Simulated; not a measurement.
# Optical spectrum of Ba2PF (model structure), level by level, part 2 of 2

Aim: to see which settings the spectrum of Ba2PF (model structure) depends on, and what each costs. The structure is a model built here, which may or may not match a known phase. It was built so: All N replaced by P in the R-3m structure of Ba2NF.

DFT, PBE, plane-wave PAW, default files, scalar-relativistic, independent-particle optical response without local fields.

So far, electronic dielectric constant ε∞, mean over x, y and z (by symmetry where fewer were run): step 3 (spectrum) 7.08.

### 6. Functional revpbe (continued)

Level of this step: DFT, revPBE, plane-wave PAW, default files, scalar-relativistic, independent-particle optical response without local fields.

The Im ε, E ∥ x or y has structure finer than the step of the table below, so its rows give means over 1 eV, whole bins alone (the curve runs from 0 to 26.1 eV). Peaks (eV: height): base run 2.5: 4.85, 5.1: 5.83, 16.6: 2.62; functional revpbe 2.6: 4.63, 5.2: 5.90, 16.7: 2.67.

The runs together, line E ∥ x or y. The Im ε, E ∥ x or y by photon energy; means over each step:

| photon energy (eV) | base run | functional revpbe |
| --- | --- | --- |
| 1 | 0.856 | 0.569 |
| 2 | 3.83 | 3.41 |
| 3 | 4.55 | 4.42 |
| 4 | 5.16 | 5.13 |
| 5 | 5.62 | 5.70 |
| 6 | 5.32 | 5.31 |
| 7 | 3.38 | 3.35 |
| 8 | 1.76 | 1.80 |
| 9 | 1.22 | 1.23 |
| 10 | 0.974 | 0.956 |
| 11 | 0.815 | 0.819 |
| 12 | 0.943 | 0.955 |
| 13 | 0.632 | 0.601 |
| 14 | 1.37 | 1.18 |
| 15 | 1.66 | 1.63 |
| 16 | 2.03 | 1.99 |
| 17 | 2.23 | 2.36 |
| 18 | 2.12 | 2.11 |
| 19 | 1.78 | 1.83 |
| 20 | 1.16 | 1.19 |
| 21 | 0.842 | 0.865 |
| 22 | 0.369 | 0.389 |
| 23 | 0.282 | 0.283 |
| 24 | 0.318 | 0.330 |
| 25 | 0.220 | 0.227 |

ε∞ goes from 7.08 to 6.76, the least direct gap goes from 1.18 to 1.26 eV, the onset goes from 1.18 to 1.26 eV and the main peak goes from 5.08 to 5.19 eV, at about the same cost.

### 7. Line width, 0.5 eV

Only the lines' width or shape changes, not the transitions.

This step: DFT, PBE, plane-wave PAW, default files, scalar-relativistic, independent-particle optical response without local fields.

input.yaml reads:

```yaml
crystal:
  lattice:
    - [2.2549562797, 1.3018996151, 6.7984489714]
    - [-2.2549562797, 1.3018996151, 6.7984489714]
    - [0.0, -2.6037992302, 6.7984489714]
  atoms:
    - { symbol: Ba, position: [0.2518833587, 0.2518833587, 0.2518833587] }
    - { symbol: Ba, position: [0.7481166413, 0.7481166413, 0.7481166413] }
    - { symbol: P, position: [0.5, 0.5, 0.5] }
    - { symbol: F, position: [0.0, 0.0, 0.0] }
kpoints:
  mp_grid: { grid: [6, 6, 6] }
scf:
  occupations: { method: fixed }
hamiltonian:
  xc: pbe
  pseudopotentials: { kind: paw }
output:
  optics:
    e_range: [0, 40]
    de: 0.05
    sigma: 0.5
    nscf_kmesh: { grid: [8, 8, 8] }
    bands: auto
```

Launch:

```
dft run input.yaml --threads 2 --pin off --max-ram 5120MiB --backend cpu --events-out ev --progress --plain --runs-dir out
```

Numbers of over 12 decimals in the logs are rounded to 6 here.

What it wrote:

```text
[...]
Crystal: 4 atoms, lattice volume = 119.750 Å³
Basis set: ecut = 420 eV, 2345 PW (Γ), FFT grids on a1−a3, a2−a3, a3
Bands: 20, of which v1, the nominal top of the filled ones, is band 16 counted from 1 (15 counted from 0)
[...]
k-points: 32 of 216
[...]
SCF 1 converged in 11 iterations: F = -13468.427653 eV  dr2 = 1.78e-12
[...]
SCF converged after 11 iterations
Free energy (F): -13468.427653 eV
[...]
Fermi energy:    6.868841 eV
[...]
(head of the table of spectra)
# eps_inf(xx yy zz) = 7.116999 7.116999 7.257241
# eps_inf_bands = all
# eps_inf_summed_bands(xx yy zz) = 7.099239 7.099239 7.239430
# eps_inf_completed(xx yy zz) = 7.116999 7.116999 7.257241
# k_sum = mesh_cells
# eps2_relative_error = 0.0006
# eps_inf_relative_error = 0.0037
# f_sum_n_eff(xx yy zz) = 27.237015 27.237015 27.253881 of n_electrons = 32.000000
# f_sum_n_eff_momentum_only(xx yy zz) = 25.059355 25.059355 25.005669
# n_bands = 87
# n_bands_set_by = photon_energy
# valid_up_to_ev = 28.113380
# evaluated_top_ev = 61.450000
# all_electron_strengths = true
# band_completion = completed
# lanczos_steps = 8
# wanted_up_to_ev = 25.600000
# change_inside_cells = 0.0002 (estimated)
```

Wall time 2 min (2 threads of Intel Xeon Platinum 8488C (Sapphire Rapids), shared host); peak memory 1.9 GiB.

Numbers from this step:

- electronic dielectric constant ε∞, mean over x, y and z (by symmetry where fewer were run): 7.164
- absorption onset, first axis (α over 10⁴ cm⁻¹, or the direct gap if that lies higher): 1.181 eV
- main peak of Im epsilon, first axis: 4.995 eV
- centre of weight of the strongest loss peak in the window: 22.98 eV
- photocurrent from vertical transitions in a film 500 nm thick on a perfect mirror (two passes), AM1.5G, no front reflection, all carriers collected: 40.71 mA/cm²
- least direct gap on the mesh: 1.181 eV
- bands summed: 87
- spectra valid up to: 28.11 eV
- program's estimate of the k-sum error in Im epsilon: 0.06 %
- electrons in the f-sum: 27.24

The Im ε, E ∥ x or y has structure finer than the step of the table below, so its rows give means over 1 eV, whole bins alone (the curve runs from 0 to 26.1 eV). Peaks (eV: height): base run 2.5: 4.85, 5.1: 5.83, 16.6: 2.62; line width, 0.5 eV 5.0: 5.62, 16.7: 2.36.

The runs together, line E ∥ x or y. The Im ε, E ∥ x or y by photon energy; means over each step:

| photon energy (eV) | base run | line width, 0.5 eV |
| --- | --- | --- |
| 1 | 0.856 | 1.01 |
| 2 | 3.83 | 3.67 |
| 3 | 4.55 | 4.59 |
| 4 | 5.16 | 5.18 |
| 5 | 5.62 | 5.54 |
| 6 | 5.32 | 5.23 |
| 7 | 3.38 | 3.45 |
| 8 | 1.76 | 1.79 |
| 9 | 1.22 | 1.21 |
| 10 | 0.974 | 0.982 |
| 11 | 0.815 | 0.858 |
| 12 | 0.943 | 0.897 |
| 13 | 0.632 | 0.701 |
| 14 | 1.37 | 1.32 |
| 15 | 1.66 | 1.69 |
| 16 | 2.03 | 2.04 |
| 17 | 2.23 | 2.19 |
| 18 | 2.12 | 2.09 |
| 19 | 1.78 | 1.78 |
| 20 | 1.16 | 1.19 |
| 21 | 0.842 | 0.821 |
| 22 | 0.369 | 0.393 |
| 23 | 0.282 | 0.290 |
| 24 | 0.318 | 0.307 |
| 25 | 0.220 | 0.226 |

ε∞ goes from 7.08 to 7.16, the least direct gap stays at 1.18 eV, the onset stays at 1.18 eV and the main peak goes from 5.08 to 4.99 eV, at about the same cost.

### 8. The ladder

Missteps, static runs and runs along another axis are left out of this table.

Times are for 2 threads of Intel Xeon Platinum 8488C (Sapphire Rapids), shared host. The series side by side:

| no. | run | electronic dielectric constant ε∞, mean over x, y and z (by symmetry where fewer were run) | absorption onset, first axis (α over 10⁴ cm⁻¹, or the direct gap if that lies higher) (eV) | main peak of Im epsilon, first axis (eV) | time | memory (GiB) |
| --- | --- | --- | --- | --- | --- | --- |
| 1 | spectrum | 7.076 | 1.181 | 5.082 | 1.9 min | 1.9 |
| 2 | norm-conserving files | 7.092 | 1.182 | 5.084 | 6.6 min | 3.1 |
| 3 | functional revpbe | 6.758 | 1.265 | 5.186 | 1.9 min | 1.9 |
| 4 | line width, 0.5 eV | 7.164 | 1.181 | 4.995 | 2 min | 1.9 |

### 9. What came out

| Property | Result |
| --- | --- |
| electronic dielectric constant ε∞, mean over x, y and z (by symmetry where fewer were run) (independent particles) | 7.08 |
| absorption onset, first axis (α over 10⁴ cm⁻¹, or the direct gap if that lies higher) | 1.18 eV |
| main peak of Im epsilon, first axis | 5.08 eV |
| centre of weight of the strongest loss peak in the window, first axis | 22.9 eV |
| photocurrent from vertical transitions in a film 500 nm thick on a perfect mirror (two passes), AM1.5G, no front reflection, all carriers collected | 40.7 mA/cm² |

In words: ε∞, missteps apart, moves most in “functional revpbe” (-4 %) and “line width, 0.5 eV” (+1 %). It changes by under 1 % in “norm-conserving files”. Lines 0.2 eV wide carry a tail of absorption under the direct gap, past the threshold already at 1.09 eV. Across the runs of step 8 the electronic dielectric constant ε∞, mean over x, y and z (by symmetry where fewer were run) runs from 6.76 (functional revpbe) to 7.16 (line width, 0.5 eV), while the wall time spans a factor of 3.5. Excitons and phonon-assisted transitions are missing, and so are local fields; PBE gaps are as a rule too small, which pulls the onset down and ε∞ up. In the base run ε includes the program's bounded estimate of what the bands above those summed add. Spin-orbit coupling is left out although heavy atoms are present.

[Logs are printed without paths, hosts, clocks, repeated set-up lines and the standing remarks that a program may print on its own settings, such as how far it seeks lower states.]

[Hosts, paths, dates, database ids (printed as entryN), source tags and the programs' standing remarks are cut or masked in the printed files.]
